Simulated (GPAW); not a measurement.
# A GW chain in GPAW: RbBr (Pm-3m)

Wanted: ground state, empty states, screening and self-energy for RbBr (Pm-3m).

Method: LDA and many-body steps on it, plane waves, in GPAW 26.7.0.

### Step 1. Starting point

Symmetry: Pm-3m, No. 221, cubic system. The conventional cell has a = 4.126 Å, b = 4.126 Å, c = 4.126 Å, α = 90.00°, β = 90.00°, γ = 90.00°. Nearest to Rb lie 8 Br at 3.57 Å. Br has 8 Rb at 3.57 Å nearest. Farther neighbours and most contacts between anions are not listed.

The cell and positions are those that the Materials Project relaxed with its own functionals (PBE, PBE+U or r2SCAN), kept fixed. This is not the form that RbBr usually takes at ambient conditions.

### Step 2. Ground state

This step: GPAW 26.7.0; DFT, LDA, plane waves, PAW.

The ground-state density comes first.

run.py

```python
import json
import numpy as np
from gpaw.mpi import world
from ase import Atoms
from gpaw import GPAW, PW, FermiDirac

atoms = Atoms(['Rb', 'Br'],
    cell=[[4.1260773000, 0.0000000000, 0.0000000000],
      [0.0000000000, 4.1260773000, 0.0000000000],
      [0.0000000000, 0.0000000000, 4.1260773000]],
    scaled_positions=[[0.0000000000, 0.0000000000, 0.0000000000],
      [0.5000000000, 0.5000000000, 0.5000000000]],
    pbc=(True, True, True))
calc = GPAW(mode=PW(450),
    xc='LDA',
    kpts={'size': (6, 6, 6), 'gamma': True},
    occupations=FermiDirac(0.001),
    nbands=-7,
    convergence={'density': 1e-6, 'bands': -3},
    maxiter=100,
    txt='gs.txt')
atoms.calc = calc
res = {'energy': atoms.get_potential_energy()}
kpts = calc.get_ibz_k_points()
res['kpts'] = kpts
res['eigenvalues'] = [calc.get_eigenvalues(kpt=k) for k in range(len(kpts))]
res['n_electrons'] = calc.get_number_of_electrons()
calc.write('gs.gpw')

if world.rank == 0:
    with open('result.json', 'w') as f:
        json.dump(res, f, default=lambda x: x.tolist())
```

Command:

```bash
> mpirun -n 4 gpaw python run.py
```

Numbers of over 12 decimals in the logs are rounded to 6 here.

Output:

```text
__  _  _
 | _ |_)|_||  |
 |__||  | ||/\| - 26.7.0

Input parameters:
  mode=PW(ecut=450.000000),
  convergence={'density': 1e-06, 'bands': -3},
  kpts=MonkhorstPack(size=(6, 6, 6), gamma=True),
  maxiter=100,
  nbands=-7,
  occupations=Occupations(name='fermi-dirac', width=0.001, fixmagmom=False),
  xc=XC(name='LDA')
  [... matrices ...]
Diagonalizing LCAO Hamiltonian
Converting LCAO to pw mode
    .---------.
   /|         |
  / |         |
 *  |         |
 |  |  Br     |
 |  .---------.
 | /         /
 |/         /
 Rb--------*

Atoms  # Å, Bohr magnetons
|   | symbol |        x |        y |        z |    initial magnetic moments |
| 0 |     Rb | 0.000000 | 0.000000 | 0.000000 | ( 0.0000,  0.0000,  0.0000) |
| 1 |     Br | 2.063039 | 2.063039 | 2.063039 | ( 0.0000,  0.0000,  0.0000) |

Unit cell  # Å
| periodic |        x |        y |        z |  lengths |    angles |
|      yes | 4.126077 | 0.000000 | 0.000000 | 4.126077 | 90.000000 |
|      yes | 0.000000 | 4.126077 | 0.000000 | 4.126077 | 90.000000 |
|      yes | 0.000000 | 0.000000 | 4.126077 | 4.126077 | 90.000000 |

Number of symmetries: 48
Symmetry operations  # r_c * U_cc + t_c -> r_c
|    | kind |            matrix            |
|  0 |  E   |  1, 0, 0,  0, 1, 0,  0, 0, 1 |
|  1 |  σ   |  1, 0, 0,  0, 1, 0,  0, 0,-1 |
|  2 |  σ   |  1, 0, 0,  0, 0, 1,  0, 1, 0 |
|  3 |  C4  |  1, 0, 0,  0, 0, 1,  0,-1, 0 |
|  4 |  C4  |  1, 0, 0,  0, 0,-1,  0, 1, 0 |
|  5 |  σ   |  1, 0, 0,  0, 0,-1,  0,-1, 0 |
|  6 |  σ   |  1, 0, 0,  0,-1, 0,  0, 0, 1 |
|  7 |  C2  |  1, 0, 0,  0,-1, 0,  0, 0,-1 |
|  8 |  σ   |  0, 1, 0,  1, 0, 0,  0, 0, 1 |
|  9 |  C2  |  0, 1, 0,  1, 0, 0,  0, 0,-1 |
| 10 |  C3  |  0, 1, 0,  0, 0, 1,  1, 0, 0 |
| 11 |  S6  |  0, 1, 0,  0, 0, 1, -1, 0, 0 |
| 12 |  S6  |  0, 1, 0,  0, 0,-1,  1, 0, 0 |
| 13 |  C3  |  0, 1, 0,  0, 0,-1, -1, 0, 0 |
| 14 |  C4  |  0, 1, 0, -1, 0, 0,  0, 0, 1 |
| 15 |  S4  |  0, 1, 0, -1, 0, 0,  0, 0,-1 |
| 16 |  C3  |  0, 0, 1,  1, 0, 0,  0, 1, 0 |
| 17 |  S6  |  0, 0, 1,  1, 0, 0,  0,-1, 0 |
| 18 |  σ   |  0, 0, 1,  0, 1, 0,  1, 0, 0 |
| 19 |  C4  |  0, 0, 1,  0, 1, 0, -1, 0, 0 |
| 20 |  C2  |  0, 0, 1,  0,-1, 0,  1, 0, 0 |
| 21 |  S4  |  0, 0, 1,  0,-1, 0, -1, 0, 0 |
| 22 |  S6  |  0, 0, 1, -1, 0, 0,  0, 1, 0 |
| 23 |  C3  |  0, 0, 1, -1, 0, 0,  0,-1, 0 |
| 24 |  S6  |  0, 0,-1,  1, 0, 0,  0, 1, 0 |
| 25 |  C3  |  0, 0,-1,  1, 0, 0,  0,-1, 0 |
| 26 |  C4  |  0, 0,-1,  0, 1, 0,  1, 0, 0 |
| 27 |  σ   |  0, 0,-1,  0, 1, 0, -1, 0, 0 |
| 28 |  S4  |  0, 0,-1,  0,-1, 0,  1, 0, 0 |
| 29 |  C2  |  0, 0,-1,  0,-1, 0, -1, 0, 0 |
| 30 |  C3  |  0, 0,-1, -1, 0, 0,  0, 1, 0 |
| 31 |  S6  |  0, 0,-1, -1, 0, 0,  0,-1, 0 |
| 32 |  C4  |  0,-1, 0,  1, 0, 0,  0, 0, 1 |
| 33 |  S4  |  0,-1, 0,  1, 0, 0,  0, 0,-1 |
| 34 |  S6  |  0,-1, 0,  0, 0, 1,  1, 0, 0 |
| 35 |  C3  |  0,-1, 0,  0, 0, 1, -1, 0, 0 |
| 36 |  C3  |  0,-1, 0,  0, 0,-1,  1, 0, 0 |
| 37 |  S6  |  0,-1, 0,  0, 0,-1, -1, 0, 0 |
| 38 |  σ   |  0,-1, 0, -1, 0, 0,  0, 0, 1 |
| 39 |  C2  |  0,-1, 0, -1, 0, 0,  0, 0,-1 |
| 40 |  σ   | -1, 0, 0,  0, 1, 0,  0, 0, 1 |
| 41 |  C2  | -1, 0, 0,  0, 1, 0,  0, 0,-1 |
| 42 |  C2  | -1, 0, 0,  0, 0, 1,  0, 1, 0 |
| 43 |  S4  | -1, 0, 0,  0, 0, 1,  0,-1, 0 |
| 44 |  S4  | -1, 0, 0,  0, 0,-1,  0, 1, 0 |
| 45 |  C2  | -1, 0, 0,  0, 0,-1,  0,-1, 0 |
| 46 |  C2  | -1, 0, 0,  0,-1, 0,  0, 0, 1 |
| 47 |  i   | -1, 0, 0,  0,-1, 0,  0, 0,-1 |

BZ-sampling:
  Number of BZ points: 216
  Number of IBZ points: 20

  Monkhorst-Pack size: [6, 6, 6]
  Monkhorst-Pack shift: [0.083333, 0.083333, 0.083333]

K-points  # in reciprocal-cell coordinates
|     |                                coordinates |     weight |
|   0 | (  0.00000000,   0.00000000,   0.00000000) | 0.00462963 |
|   1 | (  0.16666667,   0.00000000,   0.00000000) | 0.02777778 |
|   2 | (  0.16666667,   0.16666667,   0.00000000) | 0.05555556 |
|   3 | (  0.16666667,   0.16666667,   0.16666667) | 0.03703704 |
|   4 | (  0.33333333,   0.00000000,   0.00000000) | 0.02777778 |
|   5 | (  0.33333333,   0.16666667,   0.00000000) | 0.11111111 |
|   6 | (  0.33333333,   0.16666667,   0.16666667) | 0.11111111 |
|   7 | (  0.33333333,   0.33333333,   0.00000000) | 0.05555556 |
|   8 | (  0.33333333,   0.33333333,   0.16666667) | 0.11111111 |
|   9 | (  0.33333333,   0.33333333,   0.33333333) | 0.03703704 |
| ... |                                            |            |
|  19 | (  0.50000000,   0.50000000,   0.50000000) | 0.00462963 |

Plane wave coefficients: 1568
Cutoff: 450.000000 eV

Spin-components: 1 (collinear spins)
Bands:           15
Projectors:      10
Spin-degeneracy: 2
Datatype:        complex128

  Storage: CPU
  Wave functions: 7_214_400 bytes (1_803_600 per core)
  Projectors: 10_100_160 bytes (2_525_040 per core)
  [... matrices ...]
Parallelization:
  kpt:    4
  domain: 1
  band:   1

Density:
  Valence electrons: 16.0
  Components: 1
  Grid points: [21 21 21]
  Charge: 0.0  # |e|

Potential:
  Grid points: [21 21 21]

species:
  Rb:
    name:    Rubidium
    Z:       37.0
    valence: 9
    core:    28
    charge:  0.0  # [|e|]
    compensation charges:
      type: gauss
      rc: 0.38  # [Å]
      lmax: 2
    cutoffs:
      filter: 2.43  # [Å]
      core: 1.99  # [Å]
    projectors
    | kind |    occ | energy [eV] | rcut [Å] |
    |   4s |  2.000 |     -31.956 |    1.376 |
    |   5s |  1.000 |      -2.362 |    1.376 |
    |   4p |  6.000 |     -16.035 |    1.270 |
    |    p |        |      11.177 |    1.270 |
    |    d |        |       0.000 |    1.217 |

    Using partial waves for Rb as LCAO basis

  Br:
    name:    Bromine
    Z:       35.0
    valence: 7
    core:    28
    charge:  0.0  # [|e|]
    compensation charges:
      type: gauss
      rc: 0.35  # [Å]
      lmax: 2
    cutoffs:
      filter: 1.98  # [Å]
      core: 2.38  # [Å]
    projectors
    | kind |    occ | energy [eV] | rcut [Å] |
    |   4s |  2.000 |     -20.306 |    1.111 |
    |   4p |  5.000 |      -8.003 |    1.111 |
    |    s |        |       6.906 |    1.111 |
    |    p |        |      19.208 |    1.111 |
    |    d |        |       0.000 |    1.111 |

    Using partial waves for Br as LCAO basis

Reference energy: -151819.301099  # eV

eigensolver:
  PPCG
  Converge bands: -3
  niter=2

density mixing:
  MSR1-Mixer
  Pratt-step length: 0.05
  Maximum mixing coefficient: 0.75
  Old densities: 10
  SVD Regularization: 0.005
  Good broyden scale: 1.0
  Trust region scale: 1.0
  Backstep threshold: 4.0
  History deletion threshold: 6.0
  Fourier metric: weight=20.0, sigma=0.015

occupation numbers:
  Fermi-Dirac:
    width: 0.0010  # eV

poisson solver:
  ecut: 3600.000000  # eV

xc functional:
  name: None

Initialization done in: 1.000 s

convergence criteria:
- Maximum integral of absolute [dens]ity change: 1e-06 electrons / valence electron
- Maximum [total energy] change in last 3 cyles: 0.0005 eV / valence electron
- Maximum integral of absolute [eigenst]ate change: 4e-08 eV^2 / valence electron
maximum number of iterations: 100

SCF iterations
|iter     |     time |      energy | eigst |  dens |
|iter:   1|  |   -6.844946 | +1.39 |       |
|iter:   2|  |   -6.809018 | +0.30 | -1.34 |
|iter:   3|  |   -6.646416 | -0.74 | -1.37 |
|iter:   4|  |   -6.641874 | -1.51 | -1.78 |
|iter:   5|  |   -6.641514c| -2.03 | -2.21 |
|iter:   6|  |   -6.641524c| -3.98 | -3.00 |
|iter:   7|  |   -6.641525c| -5.06 | -3.58 |
|iter:   8|  |   -6.641525c| -6.13 | -4.43 |
|iter:   9|  |   -6.641525c| -7.09 | -5.64 |
|iter:  10|  |   -6.641525c| -8.01c| -6.02c|

Converged in 10 steps
SCF loop duration: 2.045 s (0.204 s/step)
Energy contributions relative to reference atoms: (reference = -151819.301099)
  [... matrices ...]
Energy contributions:
  Kinetic:           5.938774
  Coulomb:          -5.868926
  Zero:             -0.051160
  External:          0.000000
  Xc:               -6.660214
  Entropy:          -0.000000
  Spinorbit:         0.000000
  ----------------------------
  Free energy:      -6.641525
  Extrapolated:     -6.641525

dipole moment: (-15.700909, -15.700909, -15.700909)  # |e|*Ang

Fermi level: 2.541
Eigenvalues  # (at kpt = [0.000, 0.000, 0.000])
| band index |      eig [eV] | occ [0-2] |
|          0 |       -24.062 |     2.000 |
|          1 |       -11.728 |     2.000 |
|          2 |        -8.055 |     2.000 |
|          3 |        -8.055 |     2.000 |
|          4 |        -8.055 |     2.000 |
|          5 |         0.793 |     2.000 |
|          6 |         0.793 |     2.000 |
|          7 |         0.793 |     2.000 |
|          8 |         4.630 |     0.000 |
|          9 |         6.270 |     0.000 |
|         10 |         6.270 |     0.000 |
|         11 |        10.780 |     0.000 |
|         12 |        10.780 |     0.000 |
|         13 |        10.780 |     0.000 |
|         14 |        13.531 |     0.000 |

Gap: 3.678 eV
Transition (v -> c):
  (s=0, k=16, n=7, [0.50, 0.50, 0.00]) -> (s=0, k=0, n=8, [0.00, 0.00, 0.00])
Direct/indirect transitions are different
Direct gap: 3.837 eV
Transition at: (s=0, k=0, n=7, [0.00, 0.00, 0.00])
# Writing to gs.gpw (mode='')
  [... matrices ...]
```

Wall time 4.8 s (4 MPI ranks of Arm Neoverse V1, shared host); peak memory 0.59 GiB; 19 s of CPU time.

Numbers from this step:

```
total energy               : -6.642 eV
gap                        : 3.678 eV
k of the valence top       : 0.5, 0.5, 0
k of the conduction bottom : 0, 0, 0
least direct gap           : 3.837 eV
```

The gap is indirect, with the least direct gap 0.16 eV higher.

### Step 3. Empty states on the mesh, 4×4×4 mesh, 461 bands

The sums over transitions need many empty states on a uniform mesh; this step solves for them.

run.py

```python
import json
import numpy as np
from gpaw.mpi import world
from gpaw import GPAW

calc = GPAW('gs.gpw').fixed_density(kpts={'size': (4, 4, 4), 'gamma': True},
    parallel={'domain': 1, 'band': 1},
    txt='nscf.txt')
calc.diagonalize_full_hamiltonian(nbands=461)
calc.write('full.gpw', mode='all')
res = {}
kpts = calc.get_ibz_k_points()
res['kpts'] = kpts
res['eigenvalues'] = [calc.get_eigenvalues(kpt=k) for k in range(len(kpts))]
res['n_electrons'] = calc.get_number_of_electrons()

if world.rank == 0:
    with open('result.json', 'w') as f:
        json.dump(res, f, default=lambda x: x.tolist())
```

Command:

```bash
> mpirun -n 4 gpaw python run.py
```

Output:

```text
Diagonalizing LCAO Hamiltonian
Converting LCAO to pw mode
convergence criteria:
- Maximum integral of absolute [eigenst]ate change: 4e-08 eV^2 / valence electron
maximum number of iterations: 100

SCF iterations
|iter     |     time |      energy | eigst |  dens |
|iter:   1|  |             | +1.37 |       |
|iter:   2|  |             | +0.20 |       |
|iter:   3|  |             | -0.89 |       |
[...]
|iter:   8|  |             | -6.37 |       |
|iter:   9|  |             | -7.27 |       |
|iter:  10|  |             | -7.76c|       |
SCF steps: 10
  __  _  _
 | _ |_)|_||  |
 |__||  | ||/\| - 26.7.0

Input parameters:
  mode=PW(ecut=450.000000),
  convergence={'density': 1e-06, 'bands': -3},
  gpts=array([21, 21, 21]),
  kpts=MonkhorstPack(size=(4, 4, 4), gamma=True),
  maxiter=100,
  nbands=15,
  occupations=Occupations(name='fermi-dirac', width=0.001, fixmagmom=False),
  parallel={'domain': 1, 'band': 1},
  xc=XC(name='LDA')
Matrix size: 1514x1514
# Writing to full.gpw (mode='all')
  [... matrices ...]

timing:  # [seconds]
  Total: 12.744  # ━━━━━━━━━━━━━━━━━━━━━━━━━━━━━━━━━━━━━━━━━━━━━━━━━━━━━━━━━━
```

It took 17 s on 4 MPI ranks; peak memory 1.4 GiB.

This step gave:

```yaml
gap: 3.678 eV
k_of_the_valence_top: 0.5, 0.5, 0
k_of_the_conduction_bottom: 0, 0, 0
least_direct_gap: 3.837 eV
k_points_computed: 10
lowest_point_of_the_top_converged_band_above_the_valence_top: 189.7597 eV
```

On this mesh the gap is 3.678 eV.

### Step 4. Screening and self-energy, 4×4×4 mesh, 209 bands, screening to 120 eV

G0W0 replaces the xc potential by the self-energy, built once from these orbitals. Only a window of levels is corrected, while the sums run over the empty bands that the input names.

This step: G0W0 on LDA, plane waves, PAW.

run.py

```python
import json
import numpy as np
from gpaw.mpi import world
from gpaw.response.g0w0 import G0W0

gw = G0W0('full.gpw',
    filename='gw',
    kpts=[0, 7],
    bands=(6, 10),
    ecut=120,
    nbands=209,
    integrate_gamma='WS',
    ppa=True)
gw.calculate()
res = {mode: {k: v for k, v in r.items() if k != 'sigma_eskwn'}
       for mode, r in gw.all_results.items()}

if world.rank == 0:
    with open('result.json', 'w') as f:
        json.dump(res, f, default=lambda x: x.tolist())
```

Command:

```bash
> mpirun -n 4 gpaw python run.py
```

Output:

```text
Using integrator: PointIntegrator
FrequencyGridDescriptor(from 0.000+0.000j to 0.000+27.211j eV, 2 points)
Nonperiodic BCs:  [False False False]
Using integrator: PointIntegrator
FrequencyGridDescriptor(from 0.000+0.000j to 0.000+27.211j eV, 2 points)
Nonperiodic BCs:  [False False False]
  ___  _ _ _
 |   || | | |
 | | || | | |
 |__ ||_____|
 |___|

BZ k-points: Symmetries present (total): 48

  [... matrices ...]
64 k-points: 4 x 4 x 4 Monkhorst-Pack grid + [1/8,1/8,1/8]
10 k-points in the irreducible part of the Brillouin zone
       k-points in crystal coordinates                weights
   0:     0.00000000    0.00000000    0.00000000          1/64
   1:     0.25000000    0.00000000    0.00000000          6/64
   2:     0.25000000    0.25000000    0.00000000         12/64
   3:     0.25000000    0.25000000    0.25000000          8/64
   4:     0.50000000    0.00000000    0.00000000          3/64
   5:     0.50000000    0.25000000    0.00000000         12/64
   6:     0.50000000    0.25000000    0.25000000         12/64
   7:     0.50000000    0.50000000    0.00000000          3/64
   8:     0.50000000    0.50000000    0.25000000          6/64
   9:     0.50000000    0.50000000    0.50000000          1/64

Distributing spins, k-points and bands (1 x 2 x 4) over 4 processes
Number of blocks: 1

Quasi particle states:
k-points (IBZ indices): [0, 7]
Band range: (6, 10)
  [... matrices ...]
Computational parameters:
Plane wave cut-off: 120 eV
Number of bands: 209
Coulomb cutoff: None
Broadening: 0.1 eV

fxc modes: GW
Kernel: RPA
Using Godby-Needs plasmon-pole approximation:
  Fitting energy: i*E0, E0 = 1.000 Hartree
Summing all q:

Calculating screened Coulomb potential
No Coulomb truncation
FrequencyGridDescriptor(from 0.000+0.000j to 0.000+27.211j eV, 2 points)
Removing empty qpoint cache files...

Calculating chi0 body with:
    Ground state adapter containing:
    Number of spins: 1
    Number of kpoints: 64
    Number of irreducible kpoints: 10
    Number of completely occupied states: 8
    Number of partially occupied states: 8
    Occupied states memory: 1.130493 M / cpu

    Linear response parametrization:
    q_c: [0.0, 0.0, 0.0]
    Number of frequency points: 2
    Planewave cutoff: 120.0
    Number of bands: 209
    Number of planewaves: 203
    Broadening (eta): 1e-06
    comm.size: 4
    kncomm.size: 4
    blockcomm.size: 1

    Memory estimate of potentially large arrays:
        chi0_wGG: 1.257599 M / cpu
Integrating chi0 body.

Symmetries of q_c:
    Direct symmetries (Uq -> q): 48
    Indirect symmetries (TUq -> q): 0
In total 48 allowed symmetries.

  [... matrices ...]
10 groups of equivalent kpoints. 84.375% reduction.

Integral kind: response function
Integrating chi0 head and wings.

Symmetries of q_c:
    Direct symmetries (Uq -> q): 48
    Indirect symmetries (TUq -> q): 0
In total 48 allowed symmetries.

  [... matrices ...]
10 groups of equivalent kpoints. 84.375% reduction.

Integral kind: response function wings

Calculating chi0 body with:
    Ground state adapter containing:
    Number of spins: 1
    Number of kpoints: 64
    Number of irreducible kpoints: 10
    Number of completely occupied states: 8
    Number of partially occupied states: 8
    Occupied states memory: 1.130493 M / cpu

[... the further q-points ...]

Results:
f:      Occupation numbers
eps:     KS-eigenvalues [eV]
vxc:     KS vxc [eV]
exx:     Exact exchange [eV]
sigma:   Self-energies [eV]
dsigma:  Self-energy derivatives
Z:       Renormalization factors
qp:      QP-energies [eV]

k-point 0 (0): (0.000, 0.000, 0.000)                GW
band       f     eps     vxc     exx   sigma  dsigma       Z      qp
                                                                   GW
   6   1.000   0.793 -15.922 -19.452   1.779  -0.231   0.813  -0.630
   7   1.000   0.793 -15.922 -19.452   1.779  -0.231   0.813  -0.630
   8   0.000   4.630  -9.734  -5.298  -3.154  -0.160   0.862   5.735
   9   0.000   6.270  -8.355  -3.809  -3.187  -0.160   0.862   7.442

k-point 1 (7): (0.500, 0.500, 0.000)                GW
band       f     eps     vxc     exx   sigma  dsigma       Z      qp
                                                                   GW
   6   1.000  -0.127 -14.884 -18.740   1.944  -0.238   0.807  -1.671
   7   1.000   0.952 -16.061 -19.559   1.763  -0.231   0.813  -0.459
   8   0.000   5.945  -8.598  -4.060  -3.217  -0.159   0.863   7.086
   9   0.000   6.911  -9.490  -4.752  -3.235  -0.164   0.859   8.204
```

The job ended after 64 s (4 MPI ranks; peak memory 1.2 GiB).

This step gave:

| Quantity | Value |
| --- | --- |
| G0W0 gap on the points computed | 6.194 eV |
| least direct G0W0 gap on the computed points | 6.365 eV |
| Z at the valence top | 0.8126 |
| Z at the conduction bottom | 0.8620 |
| starting gap on the mesh | 3.678 eV |
| k of the valence top | 0.5, 0.5, 0 |
| k of the conduction bottom | 0, 0, 0 |

The gap on the mesh goes from 3.68 eV to 6.19 eV, a correction of +2.52 eV.

Limits: finite bands, cutoff and mesh; no spin-orbit coupling; coarse k mesh. v1 is the top filled band, c1 the lowest empty one. Levels before and after the correction, in eV, zero at the valence-band top of each column:

|  | conduction bottom | valence top |
| --- | --- | --- |
| Kohn-Sham | 3.68 | 0.00 |
| G0W0 | 6.19 | 0.00 |

|  | level | energy (eV) |
| --- | --- | --- |
| Kohn-Sham | Γ v2-v1 | -0.158 |
| Kohn-Sham | Γ c1 | 3.678 |
| Kohn-Sham | Γ c2 | 5.319 |
| Kohn-Sham | (0.5 0.5 0) v2 | -1.079 |
| Kohn-Sham | (0.5 0.5 0) v1 | 0.000 |
| Kohn-Sham | (0.5 0.5 0) c1 | 4.994 |
| Kohn-Sham | (0.5 0.5 0) c2 | 5.960 |
| G0W0 | Γ v2-v1 | -0.171 |
| G0W0 | Γ c1 | 6.194 |
| G0W0 | Γ c2 | 7.901 |
| G0W0 | (0.5 0.5 0) v2 | -1.212 |
| G0W0 | (0.5 0.5 0) v1 | 0.000 |
| G0W0 | (0.5 0.5 0) c1 | 7.544 |
| G0W0 | (0.5 0.5 0) c2 | 8.662 |

### Step 5. Where the time went

Times are wall times on 4 MPI ranks of Arm Neoverse V1, shared host, good to a factor of about two.

| step | time | share | memory (GiB) |
| --- | --- | --- | --- |
| ground state | 4.8 s | 6 % | 0.59 |
| empty states on the mesh | 17 s | 20 % | 1.4 |
| screening and self-energy | 64 s | 75 % | 1.2 |

### Step 6. Summary of results

```json
{
  "LDA gap": "3.68 eV, indirect",
  "G0W0 gap on the mesh": "6.19 eV",
  "GW settings": "4×4×4 mesh, 209 bands, screening to 120 eV, Godby-Needs plasmon pole",
  "known limits": "not at the basis limit; no spin-orbit coupling; coarse k mesh"
}
```

What this shows: G0W0 moves the gap on the mesh from 3.68 eV to 6.19 eV (+2.52 eV), with Z of 0.81 and 0.86 at the edges. Only 2 of the mesh's irreducible points were corrected, so a valley elsewhere could overtake. The dearest step here is «screening and self-energy». Bands and cutoff are finite, so the gap is not at the basis limit. The miss can reach some tenths of an eV and take either sign; the mesh is an error of its own. These stock PAW sets were not made for GW; the filled d or f shell of Br lies in the frozen core, which bears on start and correction. In the G0W0 run levels were corrected at 2 k points alone, so a gap called «on the mesh» is the least over those, and an edge elsewhere would be missed. The 4×4×4 mesh is coarse for this cell, which bears on the long-range parts of exchange and screening. The many-body steps are scalar-relativistic: spin-orbit coupling is not in them.

[Paths, hosts, dates, memory and timing lines, banners, echoed tables and standing remarks are left out of the program output.]

[Logs are printed without paths, hosts, clocks, repeated set-up lines and the standing remarks that a program may print on its own settings, such as how far it seeks lower states.]

[Runs of the session that timed out or met a known fault of the program may be left out.]

[Hosts, paths, dates, database ids (printed as entryN), source tags and the programs' standing remarks are cut or masked in the printed files.]
